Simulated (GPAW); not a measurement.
**B K ELNES/XANES of LiB (P6_3/mmc) from DFT**

What does one-electron theory with a core hole give for the B K edge of LiB (P6_3/mmc)?

Method: X-ray absorption from dipole matrix elements to empty bands, plane-wave PAW LDA, in GPAW 26.7.0.

## 1. The starting structure

Symmetry: P6_3/mmc, No. 194, hexagonal system. Conventional cell: a = 4.010 Å, b = 4.010 Å, c = 3.095 Å, α = 90.00°, β = 90.00°, γ = 120.00°. Nearest to B lie 2 B at 1.55 Å and 9 Li at 2.32 to 2.78 Å. Nearest to Li lie 9 B at 2.32 to 2.78 Å and 6 Li at 2.78 Å. Farther neighbours are not listed.

Structure file:

```cif
data_structure
_symmetry_space_group_name_H-M 'P 1'
_symmetry_Int_Tables_number 1
_cell_length_a 4.0097
_cell_length_b 4.0097
_cell_length_c 3.0954
_cell_angle_alpha 90.000
_cell_angle_beta 90.000
_cell_angle_gamma 120.000
_cell_volume 43.10
loop_
_atom_site_label
_atom_site_type_symbol
_atom_site_fract_x
_atom_site_fract_y
_atom_site_fract_z
_atom_site_occupancy
B1 B 0.00000 0.00000 0.75000 1
B2 B 0.00000 0.00000 0.25000 1
Li3 Li 0.66667 0.33333 0.75000 1
Li4 Li 0.33333 0.66667 0.25000 1
```

## 2. Ground state of the crystal

The ground state comes first: it tells whether the system has a gap, which decides how the excited electron is treated.

scf.py reads:

```python
import numpy as np
from ase import Atoms
from ase.parallel import parprint, paropen
from gpaw import GPAW, PW, FermiDirac, Mixer, MixerDif, setup_paths
from gpaw.test import gen
setup_paths.insert(0, '.')
gen('B', name='nch1s', xcname='LDA', corehole=(1, 0, 0), write_xml=True)
from gpaw.mpi import world
world.barrier()

atoms = Atoms('B2Li2',
    cell=[[4.00970383, 0, 0],
     [-2.00485191, 3.47250537, 0],
     [0, 0, 3.09538022]],
    scaled_positions=[[0, 0, 0.75],
     [0, 0, 0.25],
     [0.66666667, 0.33333333, 0.75],
     [0.33333333, 0.66666667, 0.25]],
    pbc=True)
atoms.calc = calc = GPAW(legacy_gpaw=True, mode=PW(500), xc='LDA', setups={0: 'nch1s'},
    kpts={'size': (7, 7, 8), 'gamma': True}, occupations=FermiDirac(0.05),
    charge=0, mixer=Mixer(0.1, 5, 50), maxiter=150,
    convergence={'density': 0.0001}, txt='scf.txt')
energy = atoms.get_potential_energy() + calc.get_reference_energy()
ef = calc.get_fermi_level()
out = dict(energy=energy, fermi=ef, forces=atoms.get_forces().tolist())
parprint(f'all-electron energy {energy:.4f} eV, Fermi level {ef:.4f} eV')
ev = np.array([[calc.get_eigenvalues(k, s) for k in range(len(calc.get_ibz_k_points()))] for s in range(calc.get_number_of_spins())])
out['homo'], out['lumo'], out['counts'] = ev[ev < ef].max(), ev[ev > ef].min(), sorted(set((ev < ef).sum((0, 2)).tolist()))
out['filled'] = (ev[:, 0] < ef).sum(1).tolist()
import json
with paropen('out.json', 'w') as f:
    json.dump(out, f)
```

Command:

```bash
> OMP_NUM_THREADS=1 mpirun -n 4 gpaw python scf.py
```

Numbers of over 12 decimals in the logs are rounded to 6 here.

The log of the run:

```text
Input parameters:
  convergence: {density: 0.0001}
  kpts: {gamma: True,
         size: (7, 7, 8)}
  maxiter: 150
  mixer: {backend: pulay,
          beta: 0.1,
          method: separate,
          nmaxold: 5,
          weight: 50}
  mode: {ecut: 500.0,
         name: pw}
  occupations: {fixmagmom: False,
                name: fermi-dirac,
                width: 0.05}
  setups: {0: nch1s}

Initialize ...

[... PAW data sets ...]

Reference energy: -1724.446162  # eV

Spin-paired calculation

[... convergence settings ...]
Symmetries present (total): 1
  [... symmetry matrices ...]

392 k-points: 7 x 7 x 8 Monkhorst-Pack grid + [0.000000,0.000000,1/16]
197 k-points in the irreducible part of the Brillouin zone
       k-points in crystal coordinates                weights
   0:     0.00000000    0.00000000    0.00000000          1/392
   1:     0.00000000    0.00000000    0.12500000          2/392
   2:     0.00000000    0.00000000    0.25000000          2/392
   3:     0.00000000    0.00000000    0.37500000          2/392
   4:     0.00000000    0.00000000    0.50000000          1/392
   5:     0.00000000    0.14285714   -0.37500000          2/392
   6:     0.00000000    0.14285714   -0.25000000          2/392
   7:     0.00000000    0.14285714   -0.12500000          2/392
   8:     0.00000000    0.14285714    0.00000000          2/392
   9:     0.00000000    0.14285714    0.12500000          2/392
          ...
 196:     0.42857143    0.42857143    0.50000000          2/392

Wave functions: Plane wave expansion
  Cutoff energy: 500.000 eV
  Number of coefficients (min, max): 1080, 1116
  Pulay-stress correction: 0.000000 eV/Ang^3 (de/decut=0.000000)
  Using FFTW library
  Wavefunction extrapolation:
    Improved wavefunction reuse through dual PAW basis

Occupation numbers: Fermi-Dirac:
  width: 0.0500  # eV

Eigensolver
   Davidson(niter=2)

Densities:
  Coarse grid: 21*21*16 grid
  Fine grid: 42*42*32 grid
  Total Charge: 0.000000

Density mixing:
  Method: separate
  Backend: pulay
  Linear mixing parameter: 0.1
  old densities: 5
  Width of damping distribution: 1.1
  Damping of long wavelength oscillations: 50

[... Hamiltonian set-up ...]
Number of atoms: 4
Number of atomic orbitals: 16
Number of bands in calculation: 9
Number of valence electrons: 8
Bands to converge: occupied

... initialized

Initializing position-dependent things.

Density initialized from atomic densities
Creating initial wave functions:
  9 bands from LCAO basis set

       B     Li
         Li
       B

Atomic positions and initial magnetic moments

Positions:
   0 B      0.000000    0.000000    2.321535    ( 0.0000,  0.0000,  0.0000)
   1 B      0.000000    0.000000    0.773845    ( 0.0000,  0.0000,  0.0000)
   2 Li     2.004852    1.157502    2.321535    ( 0.0000,  0.0000,  0.0000)
   3 Li    -0.000000    2.315004    0.773845    ( 0.0000,  0.0000,  0.0000)

Unit cell:
           periodic     x           y           z      points  spacing
  1. axis:    yes    4.009704    0.000000    0.000000    21     0.1654
  2. axis:    yes   -2.004852    3.472505    0.000000    21     0.1654
  3. axis:    yes    0.000000    0.000000    3.095380    16     0.1935

  Lengths:   4.009704   4.009704   3.095380
  Angles:   90.000000  90.000000 120.000000

Effective grid spacing dv^(1/3) = 0.1828

iter:   1   -20.949226
iter:   2   -20.443191   -1.24  -0.68
iter:   3   -19.579066   -0.81  -0.76
iter:   4   -19.601832   -1.88  -1.29
iter:   5   -19.558890   -2.31  -1.29
iter:   6   -19.557514   -3.21  -2.11
iter:   7   -19.557926c  -4.19  -2.46
iter:   8   -19.557595c  -4.36  -2.49
iter:   9   -19.557596c  -5.97  -3.66
iter:  10   -19.557598c  -6.37  -3.61
iter:  11   -19.557596c  -7.40  -3.85
iter:  12   -19.557596c  -8.36c -4.54c

Converged after 12 iterations.

Dipole moment: (-0.000000, -0.000006, -0.000011) |e|*Ang

Energy contributions relative to reference atoms: (reference = -1724.446162)

Kinetic:        +19.041671
Potential:      -16.228768
External:        +0.000000
XC:             -22.343492
Entropy (-ST):   -0.004276
Local:           -0.024869
SIC:             +0.000000
--------------------------
Free energy:    -19.559734
Extrapolated:   -19.557596

Showing only first 2 kpts
 Kpt  Band  Eigenvalues  Occupancy
  0     2      1.09819    2.00000
  0     3      1.09820    2.00000
  0     4      6.48992    0.00000
  0     5      7.11640    0.00000

  1     2      1.33158    2.00000
  1     3      1.33158    2.00000
  1     4      6.51129    0.00000
  1     5      7.33894    0.00000

Fermi level: 3.59581

No gap
No difference between direct/indirect transitions

Forces in eV/Ang:
  0 B     0.00000   -0.00013    0.00003
  1 B     0.00000   -0.00013   -0.00003
  2 Li    0.00000    0.00001    0.00000
  3 Li    0.00000    0.00001   -0.00000
Scalar-relativistic atomic LDA calculation for B (Boron, Z=5)
Core hole in 1s state (1s occupation: 2.0)
300 radial gridpoints.
|------------------------------------------------|
|------------------------------------------------|
[... the atom generator's iteration count ...]

Energy contributions:
-------------------------
Kinetic:      +24.180604
XC:            -3.523894
Potential:    -45.007336
-------------------------
Total:        -24.350626

state      eigenvalue         ekin         rmax
-----------------------------------------------
1s^2.0 :    -6.565858    10.670813        0.212
2s^2.0 :    -0.344821     1.048488        1.518
2p^1.0 :    -0.136481     0.742001        1.561
-----------------------------------------------
(units: Bohr and Hartree)

Generating PAW setup
Kinetic energy of the core from tauc = 21.348427
Cutoffs:
rc(s)=1.200
rc(p)=1.200
rc(d)=1.200
rc(vbar)=1.080
rc(comp)=1.200
rc(nct)=1.200

Kinetic energy of the core states: 21.341627
Charge: 0.0
Core electrons: 2.0
Valence electrons: 3.0
Pseudo-core charge: 0.117059
Shape function alpha=6.944
Pseudo-electron charge 3.110279
state    eigenvalue         norm
--------------------------------
2s(2) :    -0.344821     1.005361
*s    :     0.655179
2p(1) :    -0.136481     0.982498
*p    :     0.863519
*d    :     0.000000
--------------------------------

Diagonalizing with gridspacing h=0.050

state   all-electron     PAW
-------------------------------
2s:      -0.344821    -0.345234
2p:      -0.136481    -0.136840
*d:                    0.041809
*f:                    0.072211
-------------------------------
all-electron energy -1744.0038 eV, Fermi level 3.5958 eV
```

Wall time 8.2 s (4 MPI ranks of Arm Neoverse V2, shared host); peak memory 0.18 GiB; 32 s of CPU time.

The mesh shows no gap, so the system is treated as a metal and the core electron is put at the Fermi level (neutral cell).

## 3. Spectrum without a core hole, B atom 1

This cheap baseline ignores the attraction of the hole: it shows the absorber's empty states as they are in the ground state. The data set with a hole of occupation 0 only carries the core orbital.

The absorber has 2 B at 1.55 Å (linear, site symmetry -6m2).

xas.py reads:

```python
import numpy as np
from ase import Atoms
from ase.parallel import parprint, paropen
from gpaw import GPAW, PW, FermiDirac, Mixer, MixerDif, setup_paths
from gpaw.test import gen
setup_paths.insert(0, '.')
gen('B', name='nch1s', xcname='LDA', corehole=(1, 0, 0), write_xml=True)
from gpaw.mpi import world
world.barrier()

atoms = Atoms('B2Li2',
    cell=[[4.00970383, 0, 0],
     [-2.00485191, 3.47250537, 0],
     [0, 0, 3.09538022]],
    scaled_positions=[[0, 0, 0.75],
     [0, 0, 0.25],
     [0.66666667, 0.33333333, 0.75],
     [0.33333333, 0.66666667, 0.25]],
    pbc=True)
atoms.calc = calc = GPAW(legacy_gpaw=True, mode=PW(500), xc='LDA', setups={0: 'nch1s'},
    kpts={'size': (10, 10, 11), 'gamma': True}, occupations=FermiDirac(0.1),
    charge=0, mixer=Mixer(0.1, 5, 50), maxiter=150,
    convergence={'density': 0.0001}, txt='scf.txt')
energy = atoms.get_potential_energy() + calc.get_reference_energy()
ef = calc.get_fermi_level()
out = dict(energy=energy, fermi=ef, forces=atoms.get_forces().tolist())
parprint(f'all-electron energy {energy:.4f} eV, Fermi level {ef:.4f} eV')
ev = np.array([[calc.get_eigenvalues(k, s) for k in range(len(calc.get_ibz_k_points()))] for s in range(calc.get_number_of_spins())])
out['homo'], out['lumo'], out['counts'] = ev[ev < ef].max(), ev[ev > ef].min(), sorted(set((ev < ef).sum((0, 2)).tolist()))
out['filled'] = (ev[:, 0] < ef).sum(1).tolist()

from ase.units import Ha
from gpaw.xas import dipole_matrix_elements
nb = int(calc.get_number_of_electrons() / 2) + 29
top = nb
nscf = calc.fixed_density(kpts={'size': (6, 6, 7), 'gamma': True},
    convergence={'eigenstates': 1.0}, txt='nscf.txt')
nscf.diagonalize_full_hamiltonian(nbands=nb)
cell = atoms.cell.array
ops = [cell.T @ U.T @ np.linalg.inv(cell.T) for U in nscf.wfs.kd.symmetry.op_scc]
E = np.arange(-25, 34, 0.1)
fwhm = np.interp(E, [4, 25], [0.9, 3.5])
Y, X, zero, highest = 0, 0, 1e9, 1e9
for spin in range(nscf.get_number_of_spins()):
    wfs = nscf.wfs
    A = dipole_matrix_elements(wfs.setups[0])
    eps = np.zeros((wfs.kd.nibzkpts, nb))
    d = np.zeros((3, A.shape[1], wfs.kd.nibzkpts, nb), complex)
    for kpt in wfs.kpt_u:
        if kpt.s == spin and 0 in kpt.P_ani:
            eps[kpt.k] = kpt.eps_n * Ha
            d[:, :, kpt.k] = (kpt.weight * wfs.nspins / 2) ** 0.5 * np.inner(A, kpt.P_ani[0])
    world.sum(eps)
    world.sum(d)
    T = np.einsum('amkn,bmkn->abkn', d, d.conj()).real
    T = sum(np.einsum('ai,ijkn,bj->abkn', R, T, R) for R in ops) / len(ops)
    empty = eps > ef
    zero, highest = min(zero, eps[empty].min()), min(highest, eps[:, top - 1].min())
    lines = [(eps, T, empty)] if spin == 0 else lines + [(eps, T, empty)]
for eps, T, empty in lines:
    f = np.einsum('aakn->akn', T).reshape(3, -1)
    x = eps.ravel() - zero
    w = np.interp(x, E, fwhm) / 2.35482
    g = np.exp(-0.5 * ((E[:, None] - x) / w) ** 2) / (w * (2 * np.pi) ** 0.5)
    Y = Y + (f * empty.ravel()) @ g.T
    X = X + (f * ~empty.ravel()) @ g.T
out.update(E=E.round(2).tolist(), xas=Y.tolist(), xes=X.tolist(), zero=zero, valid=highest - zero, nk=len(eps), nb=nb)
for i in range(0, len(E), 10):
    parprint(f'{E[i]:7.2f}', *(f'{v:10.3e}' for v in Y[:, i]))
import json
with paropen('out.json', 'w') as f:
    json.dump(out, f)
```

Command:

```bash
> OMP_NUM_THREADS=1 mpirun -n 4 gpaw python xas.py
```

The log of the run:

```text
Input parameters:
  convergence: {density: 0.0001}
  kpts: {gamma: True,
         size: (10, 10, 11)}
  maxiter: 150
  mixer: {backend: pulay,
          beta: 0.1,
          method: separate,
          nmaxold: 5,
          weight: 50}
  mode: {ecut: 500.0,
         name: pw}
  occupations: {fixmagmom: False,
                name: fermi-dirac,
                width: 0.1}
  setups: {0: nch1s}

Initialize ...

[...]
*p    :     0.863519
*d    :     0.000000
--------------------------------

Diagonalizing with gridspacing h=0.050

state   all-electron     PAW
-------------------------------
2s:      -0.344821    -0.345234
2p:      -0.136481    -0.136840
*d:                    0.041809
*f:                    0.072211
-------------------------------
all-electron energy -1743.9941 eV, Fermi level 3.3962 eV
[...]
32.00  2.986e-04  2.986e-04  3.522e-04
  33.00  3.225e-04  3.225e-04  2.355e-04
[key lines of the parts left out:]
Converged after 12 iterations.
Dipole moment: (0.000000, -0.000000, -0.000000) |e|*Ang
Free energy:    -19.557638
Fermi level: 3.39625
```

Wall time 1.7 min (4 MPI ranks); peak memory 0.38 GiB.

The B K spectrum, B atom 1, no core hole (energy from the lowest empty level; intensity scaled to a mean of 1 over the first 20 eV; polarised curves are means over the symmetry-equivalent atoms):

```
E (eV)  isotropic  ε ⊥ c  ε ∥ c
  -2.0       0.00   0.00   0.00
  -1.4       0.00   0.00   0.00
  -0.8       0.04   0.06   0.00
  -0.2       0.37   0.55   0.01
   0.4       0.52   0.77   0.02
   1.0       0.58   0.85   0.04
   1.6       0.76   1.10   0.06
   2.2       0.58   0.83   0.08
   2.8       0.34   0.44   0.15
   3.4       0.60   0.77   0.26
   4.0       1.02   1.29   0.47
   4.6       1.06   1.28   0.62
   5.2       1.12   1.33   0.70
   5.8       1.42   1.79   0.68
   6.4       1.46   1.92   0.53
   7.0       1.33   1.69   0.61
   7.6       1.53   1.81   0.98
   8.2       1.84   2.11   1.31
   8.8       1.87   2.11   1.39
   9.4       1.46   1.63   1.11
  10.0       0.95   1.08   0.69
  10.6       0.87   1.05   0.50
  11.2       1.13   1.42   0.54
  11.8       1.33   1.64   0.69
  12.4       1.31   1.54   0.84
  13.0       1.20   1.35   0.90
  13.6       1.07   1.22   0.78
  14.2       0.88   1.03   0.57
  14.8       0.68   0.81   0.41
  15.4       0.56   0.65   0.39
  16.0       0.55   0.58   0.48
  16.6       0.59   0.57   0.61
  17.2       0.66   0.62   0.74
  17.8       0.78   0.73   0.88
  18.4       0.90   0.85   1.00
  19.0       1.01   0.98   1.08
  19.6       1.09   1.08   1.11
  20.2       1.15   1.16   1.12
  20.8       1.19   1.21   1.14
  21.4       1.20   1.22   1.17
  22.0       1.17   1.16   1.19
  22.6       1.09   1.04   1.20
  23.2       1.00   0.90   1.19
  23.8       0.93   0.79   1.20
  24.4       0.91   0.73   1.26
  25.0       0.94   0.71   1.41
  25.6       1.02   0.71   1.66
  26.2       1.12   0.70   1.97
  26.8       1.22   0.68   2.29
  27.4       1.28   0.65   2.54
  28.0       1.30   0.62   2.66
  28.6       1.27   0.60   2.62
  29.2       1.19   0.58   2.41
  29.8       1.07   0.58   2.06
  30.4       0.93   0.58   1.63
  31.0       0.80   0.59   1.23
  31.6       0.70   0.60   0.90
```

Main maxima below 24 eV (height): 0.2 eV (0.54), 1.6 eV (0.76), 4.3 eV (1.08), 6.2 eV (1.49), 8.6 eV (1.91), 12.0 eV (1.34) and 21.3 eV (1.20). A K edge sees empty p states on the absorber.

The same matrix elements for filled bands give the B K emission of B atom 1 (ground-state approximation; energy from the lowest empty level, largest value 1):

```
E (eV)  emission
-24.00      0.00
-23.25      0.00
-22.50      0.00
-21.75      0.00
-21.00      0.00
-20.25      0.00
-19.50      0.00
-18.75      0.00
-18.00      0.00
-17.25      0.00
-16.50      0.00
-15.75      0.00
-15.00      0.00
-14.25      0.00
-13.50      0.00
-12.75      0.00
-12.00      0.00
-11.25      0.00
-10.50      0.00
 -9.75      0.02
 -9.00      0.05
 -8.25      0.10
 -7.50      0.09
 -6.75      0.19
 -6.00      0.14
 -5.25      0.35
 -4.50      0.62
 -3.75      0.98
 -3.00      0.58
 -2.25      0.45
 -1.50      0.28
 -0.75      0.20
  0.00      0.08
  0.75      0.00
  1.50      0.00
  2.25      0.00
  3.00      0.00
```

Emission maxima: -6.8 eV (0.19) and -3.8 eV (1.00).

## 4. Reference energy of the supercell

The photon energy needs a difference of total energies, so the cell and mesh of the coming hole run are first run without a hole.

scf.py: that of step 2 with these lines changed.

```diff
@@ -10,13 +10,33 @@
 
-atoms = Atoms('B2Li2',
-    cell=[[4.00970383, 0, 0],
-     [-2.00485191, 3.47250537, 0],
-     [0, 0, 3.09538022]],
-    scaled_positions=[[0, 0, 0.75],
-     [0, 0, 0.25],
-     [0.66666667, 0.33333333, 0.75],
-     [0.33333333, 0.66666667, 0.25]],
+atoms = Atoms('B12Li12',
+    cell=[[0, -6.94501075, 0],
+     [6.01455574, -3.47250537, 0],
+     [-2.00485191, 3.47250537, 6.19076044]],
+    scaled_positions=[[0.125, 0.125, 0.375],
+     [0.45833333, 0.45833333, 0.375],
+     [0.29166667, 0.29166667, 0.875],
+     [0.79166667, 0.79166667, 0.375],
+     [0.625, 0.625, 0.875],
+     [0.95833333, 0.95833333, 0.875],
+     [0.04166667, 0.04166667, 0.125],
+     [0.375, 0.375, 0.125],
+     [0.20833333, 0.20833333, 0.625],
+     [0.70833333, 0.70833333, 0.125],
+     [0.54166667, 0.54166667, 0.625],
+     [0.875, 0.875, 0.625],
+     [0.79166667, 0.45833333, 0.375],
+     [0.125, 0.79166667, 0.375],
+     [0.95833333, 0.625, 0.875],
+     [0.45833333, 0.125, 0.375],
+     [0.29166667, 0.95833333, 0.875],
+     [0.625, 0.29166667, 0.875],
+     [0.70833333, 0.04166667, 0.125],
+     [0.04166667, 0.375, 0.125],
+     [0.875, 0.20833333, 0.625],
+     [0.375, 0.70833333, 0.125],
+     [0.20833333, 0.54166667, 0.625],
+     [0.54166667, 0.875, 0.625]],
     pbc=True)
 atoms.calc = calc = GPAW(legacy_gpaw=True, mode=PW(500), xc='LDA', setups={0: 'nch1s'},
-    kpts={'size': (7, 7, 8), 'gamma': True}, occupations=FermiDirac(0.05),
+    kpts={'size': (3, 3, 3), 'gamma': True}, occupations=FermiDirac(0.1),
     charge=0, mixer=Mixer(0.1, 5, 50), maxiter=150,
```

Command:

```bash
> OMP_NUM_THREADS=1 mpirun -n 4 gpaw python scf.py
```

The log of the run:

```text
Input parameters:
  convergence: {density: 0.0001}
  kpts: {gamma: True,
         size: (3, 3, 3)}
  maxiter: 150
  mixer: {backend: pulay,
          beta: 0.1,
          method: separate,
          nmaxold: 5,
          weight: 50}
  mode: {ecut: 500.0,
         name: pw}
  occupations: {fixmagmom: False,
                name: fermi-dirac,
                width: 0.1}
  setups: {0: nch1s}

Initialize ...

[...]
--------------------------------
2s(2) :    -0.344821     1.005361
*s    :     0.655179
2p(1) :    -0.136481     0.982498
*p    :     0.863519
*d    :     0.000000
--------------------------------

Diagonalizing with gridspacing h=0.050

state   all-electron     PAW
-------------------------------
2s:      -0.344821    -0.345234
2p:      -0.136481    -0.136840
*d:                    0.041809
*f:                    0.072211
-------------------------------
all-electron energy -10464.0786 eV, Fermi level 3.3935 eV
[key lines of the parts left out:]
Converged after 13 iterations.
Dipole moment: (0.000000, -0.000000, -0.000000) |e|*Ang
Free energy:   -117.446898
Fermi level: 3.39352
```

Elapsed: 22 s, on 4 MPI ranks; peak memory 0.35 GiB.

Reference energy: -10464.079 eV with the cores included.

[end of part 1 of 3]

[Banner, clock and machine lines of the logs are left out without a mark of their own.]

[Logs are printed without paths, hosts, clocks, repeated set-up lines and the standing remarks that a program may print on its own settings, such as how far it seeks lower states.]

[Hosts, paths, dates, database ids (printed as entryN), source tags and the programs' standing remarks are cut or masked in the printed files.]

[Lists of maxima count a maximum above −3 eV only where it reaches 4 % of the highest in the window and stands out from its surroundings by 2 % of it (1.5 % where it reaches 55 %); shoulders and weaker maxima are passed over, and of the rest the first, up to two pre-edge ones and the few strongest are named.]
